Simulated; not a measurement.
**CuI (Marshite): does it carry moments?**

Several magnetic starts are tried on CuI (Marshite).

Calculated with an electronic-structure code; PBE with U = 5.4 eV on Cu d, ortho-atomic projectors; plane waves, U on orthogonalised atomic orbitals unless named otherwise, collinear spin, no spin–orbit coupling.

The database entry behind the starting cell differs from later determinations by our own check (about 0.15 % long (mineral sample)), so it need not match the best structure at ambient conditions.

### 1. The structure

The structure is cubic, space group F-43m (No. 216). The conventional cell has a = 6.063 Å, b = 6.063 Å, c = 6.063 Å, α = 90.00°, β = 90.00°, γ = 90.00°. Cu has 4 I at 2.63 Å nearest. I has 4 Cu at 2.63 Å nearest. Farther neighbours and most contacts between anions are not listed.

As a file:

```cif
data_structure
_symmetry_space_group_name_H-M 'P 1'
_symmetry_Int_Tables_number 1
_cell_length_a 4.2872
_cell_length_b 4.2872
_cell_length_c 4.2872
_cell_angle_alpha 60.000
_cell_angle_beta 60.000
_cell_angle_gamma 60.000
_cell_volume 55.72
loop_
_atom_site_label
_atom_site_type_symbol
_atom_site_fract_x
_atom_site_fract_y
_atom_site_fract_z
_atom_site_occupancy
Cu1 Cu 0.25000 0.25000 0.25000 1
I2 I 0.00000 0.00000 0.00000 1
```

### 2. Which atoms carry moments

One run in the crystal's own cell, under PBE with U = 5.4 eV on Cu d, ortho-atomic projectors, shows which elements keep a moment. Transition or f elements with 0.3 μB or more enter the spin model; moments induced on other atoms do not.

input.yaml

```yaml
crystal:
  lattice:
    - [0.0, 3.0315, 3.0315]
    - [3.0315, 0.0, 3.0315]
    - [3.0315, 3.0315, 0.0]
  atoms:
    - { symbol: Cu, position: [0.25, 0.25, 0.25], spin: 1.0 }
    - { symbol: I, position: [0.0, 0.0, 0.0] }
magnetization:
  spin_polarized: true
kpoints:
  mp_grid: { grid: [7, 7, 7] }
hamiltonian:
  xc: pbe
  hubbard:
    sites: [{ species: Cu, l: d, u_eff: 5.4 }]
    projectors: ortho-atomic
scf:
  occupations: { method: fermi_dirac, width: 0.05 }
output:
  eigenvalues: true
```

Command:

```console
$ dft run input.yaml --threads 4 --pin off --max-ram 8192MiB --backend cpu --events-out ev --progress --plain --runs-dir out
```

Numbers of over 12 decimals in the logs are rounded to 6 here.

Log:

```text
Engine: dft, aarch64-unknown-linux-gnu
Pseudopotentials: kind: paw
Pseudopotential: Cu, paw, valence charge 19, recommended cutoff 420 eV (normal), Cu.paw
Pseudopotential: I, paw, valence charge 17, recommended cutoff 420 eV (normal), I.paw
Functional definition: PBE
  parameter kappa = 0.804
  parameter beta = 0.066725
  exchange = pbe_x(kappa = kappa, mu = beta*pi^2/3)
  correlation = pbe_c(beta = beta)
Crystal: 2 atoms, lattice volume = 55.719 Å³
Basis set: ecut = 420 eV, 1067 PW (Γ)
Bands: 23, of which v1, the nominal top of the filled ones, is band 18 counted from 1 (17 counted from 0)
Symmetry: 24 space group operations
Space group: F-43m (ITA 216), of the structure as read, at distance tolerance 3.8e-5 Å
Magnetic group: BNS 216.74 (UNI 1576), of the structure as read, at distance tolerance 3.8e-5 Å
k-points: 20 of 343 (time reversal used)
Non-local potential: Cu, projectors of the file, l = 0: 3, l = 1: 2, l = 2: 3, l = 3: 1
Non-local potential: I, projectors of the file, l = 0: 2, l = 1: 2, l = 2: 2, l = 3: 2
PAW form: soft (Blöchl's): semilocal exchange-correlation on the pseudo side does not see the compensation charge
PAW one-centre angular grid: Cu, 590 points (default); XC on 64 Gauss nodes
PAW one-centre angular grid: I, 590 points (default); XC on 64 Gauss nodes
Initial density: superposition of atomic densities (chi_scale 0.1, normalization cell, long waves kept (reshape's long-wave potential 0.00 eV rms))
Starting moments: Σ|m| = 1 μB on 1 of 2 sites
Initial wavefunctions: pseudopotential atomic-orbital guess
Functional: x = pbe(κ = 0.804, μ = 0.219515), c = pbe(β = 0.066725)
SCF iter   1: F=—  HF=-14138.919935 eV  |F-HF|=—  |Δ(HF+E_count)|=         —  Δρ=9.88e-2 (↑3.16e-2 ↓9.88e-2)  dr2=3.47e0  dr2_m=2.00e0  M=0.000 μB ∫|m|=0.095 μB  β_m=0.30  ethr=3.10e-3  ⟨swp⟩=6.1  Hψ=4322  notcnv=0
preconditioner: auto → none  [insulator: Δε(μ)=1.625 eV  Ē_g=12.139 eV  σ=0.050 eV  W_gap=1.00  n_scr=14 (ndim 8)  ℏωp=21.1 eV  f_vac=0.154  D(μ)=0.00/eV (n_scr^D=0)  ε∞_Penn≈4.0]
SCF iter   2: F=—  HF=-14138.086894 eV  |F-HF|=—  |Δ(HF+E_count)|=   8.33e-1  Δρ=5.33e-2 (↑5.33e-2 ↓3.48e-2)  dr2=1.95e-1  dr2_m=9.58e-1  M=0.000 μB ∫|m|=0.109 μB  β_m=0.30  ethr=3.10e-3  ⟨swp⟩=3.5  Hψ=2298  notcnv=0  defer=38
SCF iter   3: F=—  HF=-14138.089377 eV  |F-HF|=—  |Δ(HF+E_count)|=   2.48e-3  Δρ=3.40e-2 (↑3.01e-2 ↓3.40e-2)  dr2=5.55e-2  dr2_m=5.17e-1  M=0.000 μB ∫|m|=0.074 μB  β_m=0.30  ethr=5.41e-4  ⟨swp⟩=2.0  Hψ=1893  notcnv=0  defer=38
SCF iter   4: F=—  HF=-14138.129913 eV  |F-HF|=—  |Δ(HF+E_count)|=   4.05e-2  Δρ=2.47e-2 (↑2.47e-2 ↓2.14e-2)  dr2=6.84e-3  dr2_m=2.70e-1  M=0.000 μB ∫|m|=0.058 μB  β_m=0.30  ethr=1.54e-4  ⟨swp⟩=3.0  Hψ=1592  notcnv=0  defer=38
[...]
SCF iter  13: F=-14138.186765 eV  HF=-14138.186765 eV  |F-HF|=1.38e-9  |Δ(HF+E_count)|=   2.48e-9  Δρ=1.62e-6 (↑1.62e-6 ↓1.32e-6)  dr2=5.36e-10  dr2_m=1.05e-9  M=0.000 μB ∫|m|=0.000 μB  β_m=0.82  ethr=3.50e-11  ⟨swp⟩=1.0  Hψ=2527  notcnv=0
iter 14 did not close the SCF: its close was put off for a magnetic moment that had not settled (scf_convergence_deferred on its scf_iter line)
SCF iter  14: F=-14138.186765 eV  HF=-14138.186765 eV  |F-HF|=5.28e-11  |Δ(HF+E_count)|=   2.31e-9  Δρ=3.26e-7 (↑2.70e-7 ↓3.26e-7)  dr2=2.01e-11  dr2_m=3.94e-11  M=0.000 μB ∫|m|=0.000 μB  β_m=0.85  ethr=1.49e-12  ⟨swp⟩=1.0  Hψ=2551  notcnv=0
SCF iter  15: F=-14138.186765 eV  HF=-14138.186765 eV  |F-HF|=1.82e-12  |Δ(HF+E_count)|=  8.37e-11  Δρ=3.46e-8 (↑3.46e-8 ↓3.05e-8)  dr2=8.23e-14  dr2_m=5.20e-13  M=0.000 μB ∫|m|=0.000 μB  ethr=1.00e-12  ⟨swp⟩=1.0  Hψ=2248  notcnv=0
SCF 1 converged in 15 iterations: F = -14138.186765 eV  dr2 = 8.23e-14
[...]
WARN: the starting moments were not kept: the SCF closed with an absolute magnetisation of 9.9e-7 μB, where they sum to 1 μB in size (1 site). That is at most 0.1 of that sum. Measured as dr2_m measures the in/out step, that magnetisation stands 1.2e-13 eV from none, at or under the dr2_threshold of 1.0e-7 eV: it is no larger than a step whose dr2_m would equal this threshold. The system may hold no moment; this SCF  [...]
SCF converged after 15 iterations
Magnetization: 0.0000 μB (18.0000 up, 18.0000 down)
Absolute magnetization: 0.0000 μB (∫|ρ↑−ρ↓|, with the PAW one-centre terms)
Spin contamination: 0.0000 ħ² per cell (⟨S²⟩ above its minimum at these occupations)
Per-site moments (μB) at R_I (Å): [(-4.1364859716882727e-8, 1.082959), (1.5208656548065778e-7, 1.082959)]
Free energy (F): -14138.186765 eV
Harris-Foulkes:  -14138.186765 eV  (|F-HF|=1.82e-12)
Internal energy: -14138.186765 eV  (E = F + TS)
E sigma→0 (E₀):  -14138.186765 eV
Fermi energy:    8.353091 eV
--- Per-component energies (eV) ---
  E_band       = -887.262394
  E_kinetic    = 490.268126
  E_local      = -7632.916588  (includes V_loc(G=0)·N_el)
  E_nonlocal   = 316.830351
  E_hartree    = 3551.823553
  E_xc         = -215.190002
  E_vxc        = -240.972071  (∫ρ·V_xc dr)
  E_hubbard    = 0.143967  (on-site DFT+U / exact-exchange correction)
  E_vhub       = -26.567308  (the Hubbard potential's part of the band-sum identity)
  E_paw        = -6495.015018  (= ΣΔE_a)
  E_vpaw       = -897.552328  (= ΣTr[D̂ρ^β])
  E_aug_tail   = 0.000299  (compensation charges beyond the density's cutoff)
  E_ewald      = -4154.131452
  E_smearing   = -0.000000  (= −TS)
  E_closure    = 0.000000  (closes the sum)
  Σ components = -14138.186765   (vs F -14138.186765, Δ=0.00e0)
--- Band table (eV; the first three rows and the last of 40) ---
  k-point 0 ↑: bands = [... 14 lower, 3.9684, 7.3183, 7.3183, 7.3183, 9.3240, 13.0705, 13.0705, 13.0705, ... 1 higher]
  k-point 1 ↑: bands = [... 14 lower, 3.9620, 6.3286, 7.1472, 7.1472, 10.1113, 12.9829, 13.3412, 13.3412, ... 1 higher]
  k-point 2 ↑: bands = [... 14 lower, 3.9659, 5.0154, 6.7937, 6.7937, 10.4553, 13.6620, 13.6620, 14.0284, ... 1 higher]
  k-point 19 ↓: bands = [... 14 lower, 4.0628, 4.3147, 4.8373, 5.5154, 12.0513, 13.0565, 14.3976, 15.1286, ... 1 higher]
Occupation matrices written to <dir>
```

Elapsed: 2.6 s, on 4 threads of Arm Neoverse V2, shared host; peak memory 0.35 GiB; 8.3 s of CPU time.

No atom keeps a moment above 0.05 μB.

The run ends non-magnetic; no element reaches 0.3 μB.

### 3. Parallel start

The parallel start is run again with a narrower occupation width, which is kinder to small moments.

input.yaml: that of step 2 with these lines changed.

```diff
@@ -18,3 +18,3 @@
 scf:
-  occupations: { method: fermi_dirac, width: 0.05 }
+  occupations: { method: fermi_dirac, width: 0.04 }
 output:
```

Log:

```text
[...]
Crystal: 2 atoms, lattice volume = 55.719 Å³
Basis set: ecut = 420 eV, 1067 PW (Γ)
Bands: 23, of which v1, the nominal top of the filled ones, is band 18 counted from 1 (17 counted from 0)
[... 1 set-up line left out ...]
[...]
k-points: 20 of 343 (time reversal used)
[...]
Starting moments: Σ|m| = 1 μB on 1 of 2 sites
[...]
SCF iter   1: F=—  HF=-14138.919935 eV  |F-HF|=—  |Δ(HF+E_count)|=         —  Δρ=9.88e-2 (↑3.16e-2 ↓9.88e-2)  dr2=3.47e0  dr2_m=2.00e0  M=0.000 μB ∫|m|=0.095 μB  β_m=0.30  ethr=3.10e-3  ⟨swp⟩=6.0  Hψ=4318  notcnv=0
[...]
SCF iter  15: F=-14138.186765 eV  HF=-14138.186765 eV  |F-HF|=7.28e-12  |Δ(HF+E_count)|=  8.19e-11  Δρ=3.46e-8 (↑3.46e-8 ↓3.06e-8)  dr2=8.46e-14  dr2_m=5.23e-13  M=0.000 μB ∫|m|=0.000 μB  ethr=1.00e-12  ⟨swp⟩=1.0  Hψ=2249  notcnv=0
SCF 1 converged in 15 iterations: F = -14138.186765 eV  dr2 = 8.46e-14
[...]
SCF converged after 15 iterations
Magnetization: 0.0000 μB (18.0000 up, 18.0000 down)
Absolute magnetization: 0.0000 μB (∫|ρ↑−ρ↓|, with the PAW one-centre terms)
[...]
Per-site moments (μB) at R_I (Å): [(-4.118267690511052e-8, 1.082959), (1.521194533592883e-7, 1.082959)]
Free energy (F): -14138.186765 eV
[...]
Internal energy: -14138.186765 eV  (E = F + TS)
E sigma→0 (E₀):  -14138.186765 eV
Fermi energy:    8.344660 eV
[...]
--- Band table (eV; the first three rows and the last of 40) ---
  k-point 0 ↑: bands = [... 14 lower, 3.9684, 7.3183, 7.3183, 7.3183, 9.3240, 13.0705, 13.0705, 13.0705, ... 1 higher]
  k-point 1 ↑: bands = [... 14 lower, 3.9620, 6.3286, 7.1472, 7.1472, 10.1113, 12.9829, 13.3412, 13.3412, ... 1 higher]
  k-point 2 ↑: bands = [... 14 lower, 3.9659, 5.0154, 6.7937, 6.7937, 10.4553, 13.6620, 13.6620, 14.0284, ... 1 higher]
  k-point 19 ↓: bands = [... 14 lower, 4.0628, 4.3147, 4.8373, 5.5154, 12.0513, 13.0565, 14.3976, 15.1286, ... 1 higher]
Occupation matrices written to <dir>
```

The job ended after 2.3 s (4 threads; peak memory 0.36 GiB).

No atom keeps a moment above 0.05 μB.

The run ends non-magnetic.

### 4. Compensated q=(0,1/2,1/2) +− start

Some crystals lose a parallel moment but keep an opposed one, so this pattern is tried.

input.yaml, the sections that differ from step 3:

```yaml
crystal:
  lattice:
    - [0.0, 3.0315, 3.0315]
    - [6.063, 0.0, 6.063]
    - [6.063, 3.0315, 3.0315]
  atoms:
    - { symbol: Cu, position: [0.25, 0.0, 0.25], spin: 1.0 }
    - { symbol: Cu, position: [0.25, 0.5, 0.25], spin: -1.0 }
    - { symbol: I, position: [0.0, 0.0, 0.0] }
    - { symbol: I, position: [0.0, 0.5, 0.0] }
output:
  eigenvalues: true
  write_density: true
  write_potential: true
  elf: true
  volumetric_format: npy
# magnetization, kpoints, hamiltonian, scf: as in step 3
```

Log:

```text
[...]
k-point 0 ↑: bands = [... 32 lower, 5.2431, 7.3180, 7.3180, 7.3180, 9.3238, 10.8667, 11.0597, 13.0704, ... 5 higher]
  k-point 1 ↑: bands = [... 32 lower, 5.4808, 6.3284, 7.1469, 7.1469, 10.1111, 11.1109, 11.7729, 12.9827, ... 5 higher]
  k-point 2 ↑: bands = [... 32 lower, 5.5808, 5.9928, 6.7934, 6.7934, 10.4551, 11.3491, 12.9599, 13.6618, ... 5 higher]
  k-point 39 ↓: bands = [... 32 lower, 4.8371, 4.8768, 5.4891, 5.5152, 12.0511, 12.4390, 12.7097, 13.0563, ... 5 higher]
Occupation matrices written to <dir>
[key lines of the parts left out:]
SCF converged after 14 iterations
Magnetization: 0.0000 μB (36.0000 up, 36.0000 down)
Free energy (F): -28276.374214 eV
Fermi energy:    8.350029 eV
```

Wall time 9.3 s (4 threads); peak memory 0.59 GiB.

No atom keeps a moment above 0.05 μB.

The run ends non-magnetic.

### 5. Compensated q=(0,0,1/2) +− start

Some crystals lose a parallel moment but keep an opposed one, so this pattern is tried.

This run holds the same structure in another cell (b 8.574 → 4.287 Å, c 7.426 → 8.574 Å, α 30.0 → 60.0°, β 54.7 → 60.0°).

input.yaml, the sections that differ from step 4:

```yaml
crystal:
  lattice:
    - [0.0, 3.0315, 3.0315]
    - [3.0315, 0.0, 3.0315]
    - [6.063, 6.063, 0.0]
  atoms:
    - { symbol: Cu, position: [0.25, 0.25, 0.125], spin: 1.0 }
    - { symbol: Cu, position: [0.25, 0.25, 0.625], spin: -1.0 }
    - { symbol: I, position: [0.0, 0.0, 0.0] }
    - { symbol: I, position: [0.0, 0.0, 0.5] }
kpoints:
  mp_grid: { grid: [8, 8, 4] }
output:
  eigenvalues: true
# magnetization, hamiltonian, scf: as in step 4
```

Log:

```text
[...]
Crystal: 4 atoms, lattice volume = 111.438 Å³
Basis set: ecut = 420 eV, 2135 PW (Γ)
Bands: 45, of which v1, the nominal top of the filled ones, is band 36 counted from 1 (35 counted from 0)
Symmetry: 6 space group operations
[...]
k-points: 35 of 256 (time reversal used)
[...]
Starting moments: Σ|m| = 2 μB on 2 of 4 sites
[...]
k-point 0 ↑: bands = [... 32 lower, 6.4874, 7.3180, 7.3180, 7.3180, 9.3238, 10.3185, 13.0704, 13.0704, ... 5 higher]
  k-point 1 ↑: bands = [... 32 lower, 6.6018, 6.6018, 7.1839, 7.1839, 9.9958, 10.3828, 12.9629, 13.2865, ... 5 higher]
  k-point 2 ↑: bands = [... 32 lower, 6.8834, 6.8834, 6.8834, 6.8834, 10.4539, 10.4539, 13.6215, 13.6215, ... 5 higher]
  k-point 34 ↓: bands = [... 32 lower, 4.9408, 4.9408, 5.8122, 5.8122, 12.0619, 12.0619, 13.1869, 13.1869, ... 5 higher]
Occupation matrices written to <dir>
[key lines of the parts left out:]
SCF converged after 14 iterations
Magnetization: 0.0000 μB (36.0000 up, 36.0000 down)
Free energy (F): -28276.374241 eV
Fermi energy:    8.346794 eV
```

Run time: 6.4 s. Hardware: 4 threads; peak memory 0.56 GiB.

No atom keeps a moment above 0.05 μB.

The run ends non-magnetic.

### 6. Summary of results

```
start “parallel +”                   : non-magnetic
start “compensated q=(0,1/2,1/2) +−” : non-magnetic
start “compensated q=(0,0,1/2) +−”   : non-magnetic
```

What this shows: CuI (Marshite) keeps no moment at this level from any start that finished.

[Logs and program files are shortened in this print: banners, set-up blocks, solver, clock and traceback lines can be left out without a mark of their own.]

[Logs are printed without paths, hosts, clocks, repeated set-up lines and the standing remarks that a program may print on its own settings, such as how far it seeks lower states.]

[Hosts, paths, dates, database ids (printed as entryN), source tags and the programs' standing remarks are cut or masked in the printed files.]

[Where a cell is said to come from a database of computed structures, the database is the Materials Project.]
